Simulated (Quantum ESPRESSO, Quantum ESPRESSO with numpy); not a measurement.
# What limits the mobility in Na2S, part 2 of 2

Wanted: Fröhlich constants, polaron energies and a first estimate of mobilities in Na2S.

Quantum ESPRESSO 7.5; DFT PBEsol, scalar-relativistic, plane waves, PseudoDojo norm-conserving pseudopotentials.

So far, mean eps_0 (ions relaxed, fixed cell): step 6 (dynmat.x) 7.15.

The database entry behind the starting cell differs from later determinations by our own check (about 0.15 % long), so it need not match the best structure at ambient conditions.

**8. Models fed with these numbers**

The masses and dielectric data now enter closed formulas: Feynman's polaron for polar coupling, and, with the potentials and the stiffness, relaxation times for acoustic, polar and impurity scattering.

This step: DFT PBEsol, scalar-relativistic, plane waves, PseudoDojo norm-conserving pseudopotentials (Quantum ESPRESSO with numpy post-processing).

Numbers from this step:

* electron hydrogenic level: 74 meV, effective-mass donor or acceptor, conductivity mass and static constant
* electron bohr radius: 13.6 Å

Parabolic valleys; elastic rates added, polar scattering with in-scattering (Rode's ladder). Electrons at 300 K, model:

```
n = N_ionised (cm^-3)  mobility (cm²/Vs)  |S| (uV/K)  conductivity (S/cm)  power factor (uW/cm K²)
              1.00e15                110         891               0.0177                    0.014
              1.00e16                108         694                0.174                   0.0836
              1.00e17               99.4         502                 1.59                    0.402
              1.00e18               81.3         320                   13                     1.34
              1.00e19               70.8         155                  113                     2.72
              1.00e20                 73          47                 1170                     2.57
```

Isotropic Froehlich model, one effective LO mode; binding, v, w, mass and radius near 0 K, while the mobility takes v and w at 300 K. Polarons, by row:

```
 carrier  Froehlich alpha  alpha hw (meV)  Feynman binding energy (meV)     v     w  model mass v²/w² (band masses)  radius (Å)  Hellwarth mobility at 300 K (cm²/Vs)
electron             1.47            50.6                          51.9  3.12  2.75                            1.29        41.3                                  68.1
    hole             6.43             222                           254  5.14   1.7                            9.14        3.68                                 0.422
```

300 K, model. The mobility, electron, mobility by carriers:

```
carriers (cm^-3)  mobility, electron, mobility (cm²/Vs)
          1.0e15                                    110
          1.0e16                                    108
          1.0e17                                   99.4
          1.0e18                                   81.3
          1.0e19                                   70.8
          1.0e20                                     73
```

Models at n = N_ionised = 1e16 cm^-3; no intervalley or optical deformation scattering. The electron mobility by temperature; values in cm²/Vs:

```
temperature (K)  Hellwarth polaron  acoustic  polar optical  impurity  total
            100                519     4.6e5           2480      6870   1480
            150                183     2.5e5            554     10700    476
            200                111     1.6e5            248     14900    232
            300               68.1     88800            111     24200    108
            400               53.1     57700           75.8     34300     75
            500               45.3     41300           61.1     45200   60.7
            700               36.9     24900           47.8     69000   47.6
```

Models at n = N_ionised = 1e16 cm^-3; no intervalley or optical deformation scattering. Hole mobility, Hellwarth polaron against temperature:

```
temperature (K)  hole mobility, Hellwarth polaron (cm²/Vs)
            100                                       3.85
            150                                       1.17
            200                                       0.66
            300                                      0.422
            400                                      0.373
            500                                      0.358
            700                                      0.351
```

Formulas: α = (e²/4πε₀ħ)(1/ε∞ − 1/ε₀)√(m/2ħω) with the density-of-states mass of one valley; Feynman's variational v and w at temperature (Ōsaka), with Hellwarth's mobility on the conductivity mass; acoustic rate ∝ D² kT g(E)/C; Brooks–Herring impurities; elastic rates added at each energy, and the polar term solved with its in-scattering on Rode's ladder of energies E ± ħω; hydrogenic level 13.6 eV · m/ε₀² on the conductivity mass.

The models took:

| Property | Result |
| --- | --- |
| masses from | DFT PBEsol, scalar-relativistic, plane waves, PseudoDojo norm-conserving pseudopotentials  |
| coupling from | DFT PBEsol, scalar-relativistic, plane waves, PseudoDojo norm-conserving pseudopotentials  |
| ε∞ | 3.573  |
| ε static | 7.153  |
| LO energy | 34.51 meV, effective (Hellwarth-Biaggio B) |
| longitudinal modulus | 50.8 GPa |
| potential reference | deepest semicore band  |
| electron DOS mass | 0.278 m_e, one valley and band |
| electron conductivity mass | 0.278 m_e |
| electron valleys or bands | 1  |
| electron deformation potential | 0.92 eV (0.5 at least) |
| hole DOS mass | 5.34 m_e, one valley and band |
| hole conductivity mass | 2.65 m_e |
| hole valleys or bands | 3  |

**9. Summary of results**

- electron polaron: α = 1.47, binding 51.9 meV, Hellwarth mobility (polar modes) 68.1 cm²/Vs at 300 K
- hole polaron: α = 6.43, binding 254 meV, Hellwarth mobility (polar modes) 0.422 cm²/Vs at 300 K
- electron mobility, model, 300 K, 1e17 cm⁻³: 99.4 cm²/Vs
- electron hydrogenic level: 74 meV, effective-mass donor or acceptor, conductivity mass and static constant
- electron bohr radius: 13.6 Å

**Reading.** The electron couples with intermediate strength. The hole couples strongly (α over 6): the continuum model fails near the lattice spacing, and a small polaron is likely. No relaxation-time mobility is given for the hole: its polar coupling is too strong for a scattering picture. The continuum model cannot tell whether a carrier traps itself on a few atoms, as holes do in many halides and oxides. The polaron radius of the hole lies under the size of the cell, where the continuum picture fails. Two models stand side by side: the polaron model dresses the carrier and counts polar modes alone, while the relaxation-time model keeps the bare mass and adds acoustic and impurity scattering, so their mobilities need not agree. Hellwarth's formula also reads low where kT is well under the phonon energy, by about 3kT/2ħω. For electrons at 300 K and 1e16 cm⁻³ the polar optical scattering limits the model's mobility. These are closed-form models on parabolic, isotropic bands, good for trends. They leave out intervalley, optical deformation and piezoelectric scattering, so where polar coupling is weak the mobilities can be several times too high, for holes up to ten times. Semilocal functionals usually give gaps that are too small, and light masses that are too light along with them. Without spin–orbit coupling the valence top is threefold; the coupling would split off one band and change the heavy-hole masses.

Wall times in the study that this comes from, which may hold more runs than are used here (PBEsol, Na2S, 3 atoms, cutoff 88 Ry), on shared hosts:

| program | run | k-mesh | hardware | runs | wall time |
| --- | --- | --- | --- | --- | --- |
| Quantum ESPRESSO's pw.x | SCF | 8×8×8 | 4 MPI ranks of Intel Xeon Platinum 8559C (Emerald Rapids) | 1 | 20 s |
| Quantum ESPRESSO's pw.x | bands at fixed density | – | 4 MPI ranks of Intel Xeon Platinum 8559C (Emerald Rapids) | 1 | 23 s |
| Quantum ESPRESSO's ph.x | phonons by linear response | 8×8×8 | 4 MPI ranks of Intel Xeon Platinum 8559C (Emerald Rapids) | 1 | 6 min |
| Quantum ESPRESSO's dynmat.x | zone-centre modes, IR and Raman | 8×8×8 | 1 thread of Intel Xeon Platinum 8559C (Emerald Rapids) | 2 | 0.57 to 0.58 s each |

Each time is that of one step. Some steps read the files of earlier runs, which need not all be listed here.

[Launcher and loader lines and one remark on files are left out of these logs.]

[Logs are printed without paths, hosts, clocks, repeated set-up lines and the standing remarks that a program may print on its own settings, such as how far it seeks lower states.]

[Hosts, paths, dates, database ids (printed as entryN), source tags and the programs' standing remarks are cut or masked in the printed files.]
